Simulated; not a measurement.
# Sn_i (4-fold void) in SnO2 (P4_2/mnm), charge +1, part 2 of 2

Wanted: the geometry of Sn_i (4-fold void) at charge +1 in SnO2 (P4_2/mnm), and the states that it brings. We take a cell of 72 host atoms with 1 Sn put in.

Plane-wave PAW DFT, PBEsol and r2SCAN; relaxation and single points of a defect supercell at fixed charge in a uniform background.

So far: The structure; Relaxing the atoms, PBEsol.

## (3) Single point on the relaxed structure

Level of this step: plane-wave PAW DFT, PBEsol; single point of a charged defect supercell on the structure relaxed with PBEsol; PAW set soft_1.

Defect states can disperse in a cell of this size, so the energy is taken again at a 2×2×2 shifted mesh, on the relaxed structure. This run also reports how far each state near the gap is spread, and the spin density at the nuclei.

The sampling is now a 2×2×2 shifted mesh.

qp1_M1.point/input.yaml

```yaml
crystal:
  checkpoint: "../qp1_M1.relax.run"
  host: checkpoint
total_charge: 1
basis:
  ecutwfc: 420
  xc_grid: 2
hamiltonian:
  xc: pbesol
  pseudopotentials: { kind: paw, paw: { folder: soft_1 }, xc_functional: pbe }
kpoints:
  mp_grid: { grid: [2, 2, 2], shift: [0.5, 0.5, 0.5] }
magnetization:
  spin_polarized: true
  initial_magnetization: 1
  spin_locking: { lock_magnetization: hard }
scf:
  occupations: { method: fermi_dirac, width: 0.01 }
  max_iter: 60
output:
  forces: true
  eigenvalues: true
  charged_corrections:
    epsilon: [4.6, 4.6, 4.91]
    static_epsilon: [13.48, 13.48, 10.41]
    defect_position: [0.25, 0.0, 0.727055]
  eigenstates: { localisation: true }
  populations: true
  efg: {}
checkpoint:
  read: "../qp1_M1.relax.run"
  write: "../qp1_M1.point.run"
  compress: false
  write_wavefunctions: false
  write_every: 100000
```

The run is started by

```sh
$ dft run input.yaml --threads 4 --pin off --max-ram 15073MiB --backend cpu --events-out ev --progress --plain --runs-dir out
```

Numbers of over 12 decimals in the logs are rounded to 6 here.

The program printed:

```text
[...]
crystal.checkpoint: the structure is that of <dir>, a `relax` run, at its step 19: its result, under pbesol at a charge of 1 e; 73 atoms read, 0 with a starting moment; crystal.structure_sha256 for this input is
Sn: output.efg is read without spin–orbit coupling, which moves field gradients at and beside such atoms by some per cent and up to a factor of two; PAW files take it under magnetization.noncollinear and magnetization.spin_orbit
[...]
Crystal: 73 atoms, lattice volume = 876.309 Å³
Basis set: ecut = 420 eV, 17113 PW (Γ), exchange–correlation on 128×128×144 points (8 copies of the dense FFT grid, shifted against one another)
Bands: 392, of which v1, the nominal top of the filled ones, is band 319 counted from 1 (318 counted from 0)
Symmetry: 1 space group operations
[...]
k-points: 4 of 8 (time reversal used)
[...]
Starting moments: Σ|m| = 1 μB on 73 of 73 sites; this step starts from the density that it was given
[...]
SCF iter   8: F=-175675.536496 eV  HF=-175675.536496 eV  |F-HF|=3.90e-9  |Δ(HF+E_count)|=   3.11e-9  Δρ=4.71e-7 (↑4.50e-7 ↓4.71e-7)  dr2=5.51e-9  dr2_m=1.85e-10  M=1.000 μB ∫|m|=1.026 μB  ethr=2.10e-12  ⟨swp⟩=3.0  Hψ=6858  notcnv=0
SCF 1 converged in 8 iterations: F = -175675.536496 eV  dr2 = 5.51e-9
[...]
SCF converged after 8 iterations
Stability checked in part: among states of this total moment the steps that led to this state did not find it unstable. No probe was made; neither looks for a lower state of another moment (fixed_total_moment; see scf.lower_state_search)
Magnetization: 1.0000 μB (319.0000 up, 318.0000 down)
Absolute magnetization: 1.0160 μB (∫|ρ↑−ρ↓|, with the PAW one-centre terms)
[...]
Per-site moments (μB) at R_I (Å): [(0.006459, 0.847250), (0.00423105, 0.843753), (0.00788253, 0.853739), [... 70 left out ...]
Free energy (F): -175675.536496 eV
[...]
Internal energy: -175675.536496 eV  (E = F + TS)
E sigma→0 (E₀):  -175675.536496 eV
Fermi energy:    11.938413 (↑ 12.451376, ↓ 11.383568) eV
[...]
--- Forces (eV/Å), atoms counted from 1 ---
  atom   1  Sn     0.00593586     0.00259645     0.00064621
  atom   2  Sn    -0.00607801     0.00112389     0.00849108
  [... 7 atoms left out ...]
  atom  10  O     -0.01610563     0.01255109    -0.00827015
  [... 2 atoms left out ...]
  atom  13  Sn     0.00891820     0.00850769     0.00553904
  [... 1 atom left out ...]
  atom  15  O      0.00695838    -0.00055861     0.02562468
  atom  16  O     -0.02357709     0.01924116     0.00242407
  [... 12 atoms left out ...]
  atom  29  O     -0.00290129     0.00482670     0.02231974
  [... 1 atom left out ...]
  atom  31  Sn     0.00397595    -0.00895616     0.00000750
  [... 3 atoms left out ...]
  atom  35  O      0.00715005     0.00928807    -0.02708754
  atom  36  O      0.00281472    -0.00383908    -0.02445793
  [... 13 atoms left out ...]
  atom  50  Sn     0.00419799     0.00493036     0.00082786
  [... 22 atoms left out ...]
  atom  73  Sn     0.01020653    -0.01601730    -0.00042501
  max |Σ_I F_I| component: 1.74e-6 eV/Å
--- PAW observables at the nuclei: V_zz in 10²¹ V/m², potentials from the cell's mean, atoms counted from 1 ---
  [... 18 lines on atoms farther from the defect left out ...]
  atom  10  O  V_zz =    -9.907512   η = 0.2034   by run symmetry: allowed
            electrostatic potential = -626.819480 V   contact ρ = 2148.109318 e/Å³   contact ρ_s (e/Å³): all electrons +0.437594, valence +0.439209
  [... 4 lines on atoms farther from the defect left out ...]
  atom  13  Sn V_zz =    -7.329577   η = 0.7682   by run symmetry: allowed
[...]
atom  15  O  V_zz =    -7.902991   η = 0.0299   by run symmetry: allowed
[...]
atom  16  O  V_zz =    -9.911253   η = 0.2023   by run symmetry: allowed
[...]
atom  29  O  V_zz =    -9.712979   η = 0.5914   by run symmetry: allowed
[...]
atom  31  Sn V_zz =    +9.459842   η = 0.7587   by run symmetry: allowed
[...]
atom  35  O  V_zz =    -9.690194   η = 0.5935   by run symmetry: allowed
[...]
atom  36  O  V_zz =    +1.969677   η = 0.3126   by run symmetry: allowed
[...]
atom  50  Sn V_zz =   +11.082999   η = 0.7504   by run symmetry: allowed
[...]
atom  73  Sn V_zz =    -6.635340   η = 0.9657   by run symmetry: allowed
[...]
F Makov-Payne    = n/a  (the rows are of the electrons' constant alone; dft place-levels tells what screens the charge)
[...]
--- Band table (eV; the first three rows and the last of 8) ---
[...]
[... further k-points left out ...]
--- Löwdin populations: 73 sites ---
  site symbol       q [e]    m [muB]
     0     Sn     12.2899     0.0200
     1     Sn     12.2744     0.0137
  [... 7 atoms left out ...]
     9      O      6.7923     0.0096
  [... 2 atoms left out ...]
    12     Sn     12.2932     0.0168
  [... 1 atom left out ...]
    14      O      6.7813     0.0291
    15      O      6.7922     0.0095
  [... 12 atoms left out ...]
    28      O      6.7889     0.0240
  [... 1 atom left out ...]
    30     Sn     12.2984     0.0180
  [... 3 atoms left out ...]
    34      O      6.7888     0.0241
    35      O      6.7488     0.0089
  [... 13 atoms left out ...]
    49     Sn     12.3448     0.0273
  [... 22 atoms left out ...]
    72     Sn     12.6376     0.0455
  spilling = 0.004880 (of n_electrons = 637.000000)
```

Wall time 3.6 min (4 threads of Arm Neoverse V2, shared host); peak memory 6.3 GiB.

Under PBEsol at a 2×2×2 shifted mesh the largest force component on this structure is 0.03 eV/Å.

States next to the filling edge at the first k-point, on the run's own zero (eigenstates.tsv). The participation number counts the atoms that a state is spread over, of 73; bands count from 0.

```
spin  band  energy (eV)  occupation  participation  largest share on  share
down   312        9.044        1.00           16.0               O41   0.14
down   313        9.062        1.00           33.2               O70   0.05
down   314        9.149        1.00           17.4               O60   0.11
down   315        9.178        1.00           19.3               O45   0.09
down   316        9.451        1.00           32.9               O58   0.06
down   317       10.833        1.00           14.2              Sn73   0.14
down   318       11.930        0.00           60.8              Sn73   0.04
down   319       12.991        0.00           47.2              Sn73   0.04
down   320       13.304        0.00           63.0              Sn67   0.03
down   321       13.476        0.00           57.3              Sn61   0.03
down   322       13.665        0.00           48.5              Sn73   0.06
  up   313        9.049        1.00           32.8               O70   0.05
  up   314        9.136        1.00           17.3               O60   0.11
  up   315        9.165        1.00           19.3               O45   0.09
  up   316        9.438        1.00           32.9               O58   0.06
  up   317       10.748        1.00           13.5              Sn73   0.14
  up   318       11.886        1.00           63.2              Sn73   0.04
  up   319       12.965        0.00           47.0              Sn73   0.04
  up   320       13.281        0.00           63.0              Sn67   0.03
  up   321       13.446        0.00           57.4              Sn61   0.03
  up   322       13.640        0.00           48.1              Sn73   0.06
  up   323       13.825        0.00           50.4              Sn73   0.04
```

Löwdin populations of the atoms near the centre, and their excess over far atoms of the same element, which can also hold differences between inequivalent host sites (the log counts sites from 0):

```
atom  distance from the centre (Å)  electrons  excess
Sn73                          1.26     12.638   0.354
 O36                          1.62      6.749  -0.045
 O15                          1.95      6.781  -0.013
 O16                          2.01      6.792  -0.002
 O35                          2.11      6.789  -0.005
Sn50                          2.48     12.345   0.061
Sn13                          2.72     12.293   0.009
 O10                          2.77      6.792  -0.002
```

The atoms' spheres hold 0.59 of the 1 μB, none over 0.03 μB.

Isotropic hyperfine couplings from the contact spin densities (Fermi contact term with core polarisation, no dipolar part), the largest:

```
atom  isotope  distance from the centre (Å)  contact spin density (e/Å³)  A (MHz)
Sn50    119Sn                          2.48                         6.51  -1616.7
Sn56    119Sn                          5.98                         4.99  -1239.8
Sn62    119Sn                          6.58                         4.99  -1239.7
Sn38    119Sn                          3.57                         4.77  -1183.9
Sn44    119Sn                          4.49                         4.77  -1183.8
Sn32    119Sn                          5.35                         4.37  -1086.3
 Sn1    119Sn                          4.84                         4.32  -1072.1
Sn55    119Sn                          6.75                         4.31  -1070.4
Sn37    119Sn                          6.79                         4.17  -1036.2
Sn19    119Sn                          4.85                         4.17  -1035.9
```

## (4) Single point, r2SCAN

r2SCAN on the same structure is run to see how far the result rests on the functional, though not on the errors that semilocal functionals share; the sampling changes too, to one point at (¼, ¼, ¼), so differences hold both changes. This run also reports how far each state near the gap is spread, and the spin density at the nuclei.

The sampling is now one point at (¼, ¼, ¼).

qp1_M1.r2scan/input.yaml

```yaml
crystal:
  checkpoint: "../qp1_M1.relax.run"
  host: checkpoint
total_charge: 1
basis:
  ecutwfc: 500
  xc_grid: 2
hamiltonian:
  xc: r2scan
  pseudopotentials: { kind: paw, paw: { folder: soft_1 } }
kpoints:
  mp_grid: { grid: [1, 1, 1], shift: [0.25, 0.25, 0.25] }
magnetization:
  spin_polarized: true
  initial_magnetization: 1
  spin_locking: { lock_magnetization: hard }
scf:
  occupations: { method: fermi_dirac, width: 0.01 }
  max_iter: 60
output:
  forces: true
  eigenvalues: true
  charged_corrections:
    epsilon: [4.6, 4.6, 4.91]
    static_epsilon: [13.48, 13.48, 10.41]
    defect_position: [0.25, 0.0, 0.727055]
  eigenstates: { localisation: true }
  populations: true
  efg: {}
checkpoint:
  write: "../qp1_M1.r2scan.run"
  compress: false
  write_wavefunctions: false
  write_every: 100000
```

The program printed:

```text
[...]
Warning: This run holds its total moment fixed (magnetization.spin_locking.lock_magnetization: hard) and mixes its density by anderson or broyden (scf.mixing.algorithm, typed or taken by auto). [...]
[...]
Crystal: 73 atoms, lattice volume = 876.309 Å³
Basis set: ecut = 500 eV, 22255 PW (Γ), exchange–correlation on 144×144×144 points (8 copies of the dense FFT grid, shifted against one another)
Bands: 392, of which v1, the nominal top of the filled ones, is band 319 counted from 1 (318 counted from 0)
Symmetry: 1 space group operations
[...]
k-points: 1
[...]
Starting moments: Σ|m| = 1 μB on 73 of 73 sites
[...]
atom  50  Sn V_zz =   +11.214109   η = 0.7355   by run symmetry: allowed
[...]
atom  73  Sn V_zz =    -9.469105   η = 0.6435   by run symmetry: allowed
[...]
--- Band table (eV) ---
[...]
--- Löwdin populations: 73 sites ---
  site symbol       q [e]    m [muB]
     0     Sn     12.1565     0.0242
     1     Sn     12.1392     0.0174
  [... 7 atoms left out ...]
     9      O      6.8581     0.0083
  [... 2 atoms left out ...]
    12     Sn     12.1610     0.0231
  [... 1 atom left out ...]
    14      O      6.8473     0.0200
    15      O      6.8582     0.0078
  [... 12 atoms left out ...]
    28      O      6.8550     0.0180
  [... 1 atom left out ...]
    30     Sn     12.1663     0.0216
  [... 3 atoms left out ...]
    34      O      6.8546     0.0159
    35      O      6.8188     0.0105
  [... 13 atoms left out ...]
    49     Sn     12.2120     0.0320
  [... 22 atoms left out ...]
    72     Sn     12.5480     0.0363
  spilling = 0.005018 (of n_electrons = 637.000000)
[key lines of the parts left out:]
SCF converged after 14 iterations
Magnetization: 1.0000 μB (319.0000 up, 318.0000 down)
Free energy (F): -178275.433339 eV
Fermi energy:    12.276358 (↑ 12.807150, ↓ 11.606011) eV
```

Elapsed: 2 min, on 4 threads; peak memory 4.4 GiB; 8.1 min of CPU time.

Under r2SCAN at one point at (¼, ¼, ¼) the largest force component on this structure is 0.25 eV/Å, so it isn't at rest in these settings.

Under r2SCAN at one point at (¼, ¼, ¼), the highest filled state is spin up, spread over 67 of 73 atoms, and the lowest empty one, 0.07 eV above it, is spin down, spread over 66 of 73 atoms.

The atoms' spheres hold 0.57 of the 1 μB, none over 0.02 μB.

Contact couplings A = (2/3) μ0 ge μB gN μN ρs / (2S h), for each element's most abundant magnetic isotope:

```
atom  isotope  distance from the centre (Å)  contact spin density (e/Å³)  A (MHz)
Sn50    119Sn                          2.48                         7.58  -1883.6
 Sn1    119Sn                          4.84                         5.45  -1354.1
Sn55    119Sn                          6.75                         5.44  -1351.8
Sn56    119Sn                          5.98                         5.30  -1317.2
Sn62    119Sn                          6.58                         5.30  -1317.0
```

## (5) Outcome

| Property | Result |
| --- | --- |
| charge | +1 |
| total moment | 1.00 μB, locked in the input |
| energy gained in the first finished relaxation of this state as set up | 9.94 eV, from the start as set up |
| largest displacement from the places given at the start (PBEsol) | 1.27 Å |
| neighbours of Sn73 (PBEsol) | O 1.97, O 2.01, O 2.01, O 2.10, Sn 2.61, O 3.01, Sn 3.07, Sn 3.07 Å |
| states at the filling edge (PBEsol, 2×2×2 shifted mesh) | highest filled above lowest empty |
| highest filled state at the first k-point (r2SCAN, one point at (¼, ¼, ¼)) | spin up, spread over 67 of 73 atoms |
| lowest empty state at the first k-point (r2SCAN, one point at (¼, ¼, ¼)) | 0.07 eV above it, spin down, spread over 66 of 73 atoms |

What this shows: At charge +1 the cell relaxes by 9.94 eV from its start (a figure that depends in part on that start) in its first finished relaxation; after the last one (PBEsol) atoms stand up to 1.27 Å from the places given at the start; at the first k-point (r2SCAN, one point at (¼, ¼, ¼)) the highest filled state is spread over 67 of 73 atoms and the lowest empty one lies 0.07 eV above it. The energy fell by 9.939 eV from the randomly displaced start; against the sites as typed, Sn14 ends farthest off, by 1.27 Å, once the mean shift is taken out. Sn73 ends 1.26 Å from where it was put, so the defect's name tells the start alone. Under PBEsol at a 2×2×2 shifted mesh, the highest filled level lies above the lowest empty one, over k-points or spin channels, under a smearing of 0.01 eV. Under PBEsol the spin or a carrier reads as spread out; as far as it is, those hyperfine couplings shrink as the cell grows and aren't those of a centre alone. Under r2SCAN the spin or a carrier reads as spread out; as far as it is, those hyperfine couplings shrink as the cell grows and aren't those of a centre alone. Keep in mind (PBEsol results): PBEsol makes the gap too small and tends to spread out bound carriers; spin–orbit coupling, which can matter with heavy atoms, is left out.

[Logs are printed without paths, hosts, clocks, repeated set-up lines and the standing remarks that a program may print on its own settings, such as how far it seeks lower states.]

[Hosts, paths, dates, database ids (printed as entryN), source tags and the programs' standing remarks are cut or masked in the printed files.]

[A defect's name tells the site on which it was built; relaxed atoms can leave that site.]

[For some hosts the program warned that the k-mesh of the response run may be too coarse for force constants and the static dielectric constant; such warnings are not shown here.]
